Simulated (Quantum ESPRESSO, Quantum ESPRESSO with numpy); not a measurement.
# Carriers in BAs, part 2 of 2

How do electrons and holes move in BAs? Find the band edges, their curvature and the transport coefficients against doping.

Quantum ESPRESSO 7.5; DFT LDA, scalar-relativistic, plane waves, GBRV ultrasoft pseudopotentials.

So far, gap (eV): step 7 (effective masses) 1.04.

## (8) Transport from the interpolated bands (continued)

Rigid bands, constant relaxation time; rows that the mesh does not resolve are left out; y agrees with x. Transport, by row, the first 40 of 48 rows:

```csv
T (K),"doping (cm^-3, + holes)",mu - E_VBM (eV),S x (uV/K),S z (uV/K),sigma/tau x (1/(Ω m s)),sigma/tau z (1/(Ω m s)),kappa_e/tau x (W/(m K s)),kappa_e/tau z (W/(m K s)),S² sigma/tau x (W/(m K² s)),S² sigma/tau z (W/(m K² s)),"R_H, B along z (cm³/C)",Lorenz number (1e-8 V²/K²),conductivity mass (m_e),minority/majority carriers,mean S with tau ~ 1/DOS (uV/K)
300,-1.00e21,1.284,-59.8,-62,1.04e20,2.41e19,7.80e14,1.82e14,3.70e11,9.28e10,-0.00169,2.51,0.366,3.60e-24,-12.1
300,-3.00e20,1.166,-86.2,-106.1,3.46e19,6.56e18,2.42e14,4.86e13,2.58e11,7.38e10,-0.00568,2.34,0.334,1.20e-21,-44.2
300,-1.00e20,1.098,-144.6,-157.2,1.24e19,2.10e18,7.77e13,1.51e13,2.61e11,5.19e10,-0.0168,2.1,0.313,4.80e-20,-98.7
300,-3.00e19,1.051,-232.2,-238.2,3.87e18,6.44e17,2.26e13,4.37e12,2.08e11,3.65e10,-0.0559,1.97,0.303,1.00e-18,-179.3
300,-1.00e19,1.017,-321.4,-324.5,1.30e18,2.18e17,7.44e12,1.45e12,1.35e11,2.30e10,-0.167,1.93,0.299,1.10e-17,-265
300,-3.00e18,0.9844,-423.1,-425,3.93e17,6.61e16,2.23e12,4.34e11,7.03e10,1.19e10,-0.557,1.91,0.298,1.30e-16,-365.3
300,-1.00e18,0.9555,-517.2,-518.7,1.31e17,2.21e16,7.41e11,1.45e11,3.51e10,5.94e9,-1.67,1.91,0.297,1.20e-15,-458.9
300,-1.00e17,0.8957,-715.3,-716.7,1.31e16,2.21e15,7.41e10,1.45e10,6.71e9,1.14e9,-16.7,1.9,0.297,1.20e-13,-656.8
300,1.00e17,0.1267,634.3,629.3,8.14e15,5.26e15,4.46e10,2.82e10,3.27e9,2.08e9,84.7,1.82,0.392,1.20e-13,589.8
300,1.00e18,0.0665,436.3,431.4,8.14e16,5.26e16,4.48e11,2.83e11,1.55e10,9.79e9,8.47,1.82,0.392,1.20e-15,392.1
300,3.00e18,0.0367,342.7,337.7,2.44e17,1.58e17,1.35e12,8.55e11,2.87e10,1.80e10,2.83,1.84,0.392,1.20e-16,298.9
300,1.00e19,6.00e-4,242.4,237.7,8.16e17,5.23e17,4.63e12,2.92e12,4.80e10,2.95e10,0.851,1.88,0.392,9.20e-18,200.3
300,3.00e19,-0.0414,157.7,153.6,2.45e18,1.54e18,1.46e13,9.21e12,6.09e10,3.64e10,0.287,1.99,0.394,6.00e-19,119.2
300,1.00e20,-0.1153,84.6,83.5,7.95e18,4.86e18,5.24e13,3.25e13,5.70e10,3.38e10,0.0879,2.2,0.407,1.00e-20,55.3
300,3.00e20,-0.2415,42.7,45.2,2.24e19,1.38e19,1.56e14,9.86e13,4.10e10,2.83e10,0.0286,2.33,0.432,2.60e-23,25.4
300,1.00e21,-0.4974,22.6,34.2,6.14e19,5.02e19,4.50e14,3.62e14,3.13e10,5.87e10,0.00742,2.43,0.488,3.90e-28,11.8
600,-1.00e21,1.266,-110.2,-127.4,1.03e20,2.46e19,1.44e15,3.76e14,1.25e12,4.00e11,-0.00172,2.35,0.366,8.80e-13,-51
600,-3.00e20,1.14,-166.3,-190.3,3.32e19,6.93e18,4.66e14,1.06e14,9.20e11,2.51e11,-0.00571,2.36,0.346,3.40e-11,-96.8
600,-1.00e20,1.057,-240.4,-265.4,1.16e19,2.24e18,1.55e14,3.45e13,6.68e11,1.58e11,-0.0171,2.26,0.333,5.00e-10,-170.6
600,-3.00e19,0.9851,-336,-360.1,3.54e18,6.68e17,4.60e13,1.03e13,3.99e11,8.66e10,-0.0568,2.2,0.328,6.70e-9,-265.5
600,-1.00e19,0.9253,-428.2,-451.9,1.19e18,2.22e17,1.53e13,3.41e12,2.17e11,4.54e10,-0.17,2.18,0.326,6.40e-8,-357.4
600,-3.00e18,0.862,-531.1,-554.6,3.56e17,6.67e16,4.58e12,1.02e12,1.01e11,2.05e10,-0.567,2.18,0.325,7.20e-7,-460.1
600,-1.00e18,0.8049,-625.5,-648.9,1.19e17,2.22e16,1.53e12,3.42e11,4.65e10,9.36e9,-1.7,2.18,0.325,6.60e-6,-554.5
600,-1.00e17,0.6857,-822.8,-844,1.19e16,2.23e15,1.67e11,4.36e10,8.06e9,1.59e9,-17,2.42,0.325,6.60e-4,-749.5
600,1.00e17,0.3068,721,720.8,7.98e15,4.99e15,1.09e11,6.12e10,4.15e9,2.59e9,86.1,2.22,0.404,6.60e-4,674.2
600,1.00e18,0.1873,524.9,523.3,7.96e16,4.98e16,8.70e11,5.70e11,2.19e10,1.37e10,8.64,1.84,0.404,6.50e-6,476.6
600,3.00e18,0.1296,430.7,429.1,2.39e17,1.49e17,2.61e12,1.71e12,4.43e10,2.75e10,2.88,1.84,0.405,7.10e-7,382.6
600,1.00e19,0.0639,328.4,327.1,7.94e17,4.96e17,8.76e12,5.75e12,8.57e10,5.31e10,0.865,1.86,0.405,6.00e-8,280.9
600,3.00e19,-0.0024,237.8,237.4,2.37e18,1.47e18,2.67e13,1.76e13,1.34e11,8.31e10,0.289,1.9,0.408,5.50e-9,192.1
600,1.00e20,-0.0962,147.4,149.7,7.74e18,4.78e18,9.24e13,6.13e13,1.68e11,1.07e11,0.0871,2.03,0.417,2.70e-10,107.1
600,3.00e20,-0.2319,82.4,90.9,2.19e19,1.39e19,2.86e14,1.99e14,1.49e11,1.15e11,0.0282,2.23,0.44,6.50e-12,50.2
600,1.00e21,-0.4906,44.5,62.6,6.12e19,5.03e19,8.86e14,7.25e14,1.21e11,1.97e11,0.00748,2.41,0.489,1.30e-14,19.2
900,-1.00e21,1.241,-149.6,-175.8,1.02e20,2.59e19,1.96e15,5.56e14,2.28e12,8.00e11,-0.00174,2.16,0.368,8.00e-9,-88.8
900,-3.00e20,1.097,-225.8,-255.7,3.20e19,7.33e18,6.34e14,1.66e14,1.63e12,4.79e11,-0.00576,2.23,0.355,1.70e-7,-148.4
900,-1.00e20,0.9938,-308.8,-340.3,1.09e19,2.39e18,2.16e14,5.53e13,1.04e12,2.77e11,-0.0173,2.23,0.348,1.90e-6,-228.4
900,-3.00e19,0.8936,-408,-439.7,3.32e18,7.12e17,6.52e13,1.67e13,5.52e11,1.38e11,-0.0575,2.23,0.345,2.30e-5,-326.5
900,-1.00e19,0.8065,-501,-532.4,1.11e18,2.37e17,2.21e13,5.78e12,2.78e11,6.72e10,-0.172,2.26,0.345,2.20e-4,-418.7
900,-3.00e18,0.7125,-601.7,-628.2,3.34e17,7.15e16,7.83e12,2.52e12,1.21e11,2.82e10,-0.568,2.73,0.344,0.0024,-512.6
900,-1.00e18,0.6286,-674.3,-661.6,1.15e17,2.52e16,6.00e12,3.00e12,5.23e10,1.10e10,-1.56,6.53,0.338,0.021,-533
900,-1.00e17,0.5043,-413.6,-23.3,3.10e16,1.00e16,1.45e13,6.30e12,5.30e9,5410000,1.05,54.5,-,0.51,120.5
```

Mean of the diagonal. Seebeck coefficient against p-type doping:

```csv
p-type doping (cm^-3),300 K (μV/K),600 K (μV/K),900 K (μV/K)
1.0e17,633,721,149
1.0e18,435,524,542
3.0e18,341,430,481
1.0e19,241,328,383
3.0e19,156,238,291
1.0e20,84.2,148,196
3.0e20,43.6,85.2,124
1.0e21,26.5,50.5,73.8
```

The density of states by energy, zero at the valence-band maximum; read off at these points:

energy (eV), density of states (states/eV/cell) and a bar:
```
    -1.40       0.61 ##########
    -1.20       0.50 ########
    -1.00       0.38 #######
    -0.80       0.31 #####
    -0.60       0.23 ####
    -0.40       0.14 ##
    -0.20       0.09 #
     0.00       0.01 
     0.20       0.00 
     0.40       0.00 
     0.60       0.00 
     0.80       0.00 
     1.00       0.00 
     1.20       0.25 ####
     1.40       0.72 ############
     1.60       0.79 #############
     1.80       1.11 ###################
     2.00       1.17 ####################
     2.10       1.42 ########################
     2.20       1.44 ########################
     2.40       1.76 ##############################
```

The hot, lightly doped rows show conduction by both carriers. Its onset is set by the gap, which a semilocal level does not get right.

Settings: bands on 24×24×10 points, 2291 star functions (5 a point), sums on 132×132×70; no shift of the gap.

The thermal density-of-states mass of electrons, 1.1 mₑ, agrees with 1.2 mₑ from the curvature and the valley count.

## (9) Results

| Property | Result |
| --- | --- |
| gap | 1.043 eV, indirect |
| valence-band maximum | Γ |
| conduction-band minimum | M |
| electron masses (mₑ) | 0.122, 1.21, 1.38 |
| electron valleys | 3 |
| hole masses along [100], from the top branch down (mₑ) | 0.53, 0.162 |
| hole masses along [001], from the top branch down (mₑ) | 0.524, 0.524 |
| Seebeck coefficient at 300 K, n-type 1e19 cm⁻³ (x, y, z) | -321, -321, -324 µV/K |
| Seebeck coefficient at 300 K, p-type 1e19 cm⁻³ (x, y, z) | 242, 242, 238 µV/K |

BAs has an indirect gap of 1.04 eV at this level, from Γ to M, with conductivity masses of 0.31 mₑ (from the curvature) for electrons and 0.39 mₑ (thermal average) for holes. The conduction valley is strongly anisotropic: its heaviest mass is 11 times its lightest. A second conduction valley lies only 0.130 eV higher and fills at high doping or temperature. The valence top is 2-fold degenerate, so holes have several branches whose masses depend on direction. At 1e20 cm⁻³ and 300 K the power factor over τ is larger for electrons, by a factor of 3.9; equal relaxation times are assumed, which favours heavy bands. At low doping and high temperature, carriers excited across this gap cut the Seebeck coefficient and raise the Lorenz number. Between 1e17 and 1e18 cm⁻³ the Seebeck coefficient of holes falls by 198 µV/K, the (k/e) ln 10 = 198 µV/K a decade of a non-degenerate gas. The Lorenz number goes from 1.82 there (1.86 for one parabolic band at constant τ) to 2.43 at 1e21 cm⁻³, near the degenerate limit of 2.44, in 1e-8 V²/K². The order of the valleys is fragile: by their volume potentials in LDA the K valley drops below the M valley at a volume change of about -4.4 %. Semilocal functionals usually give gaps that are too small, and light masses that are too light along with them. Spin–orbit coupling is left out, which can shift and split bands of the heavier elements.

Measured cost of this study's runs, whether or not they are used above (Quantum ESPRESSO's pw.x, LDA, BAs, 4 atoms, cutoff 40 Ry), all on 4 MPI ranks of Arm Neoverse V2, shared host:

| run | k-mesh | dense mesh | runs | wall time |
| --- | --- | --- | --- | --- |
| SCF | 6×6×4 | – | 1 | 2.9 s |
| cell relaxation | 9×9×4 | – | 1 | 21 s |
| SCF | 9×9×4 | – | 1 | 5.1 s |
| states at fixed density | 24×24×10 | 24×24×10 | 1 | 38 s |
| bands at fixed density | – | – | 2 | 8.4 to 17 s each |

Each time is that of one step. Some steps read the files of earlier runs, which need not all be listed here.

[Launcher and loader lines and one remark on files are left out of these logs.]

[Logs are printed without paths, hosts, clocks, repeated set-up lines and the standing remarks that a program may print on its own settings, such as how far it seeks lower states.]

[Hosts, paths, dates, database ids (printed as entryN), source tags and the programs' standing remarks are cut or masked in the printed files.]
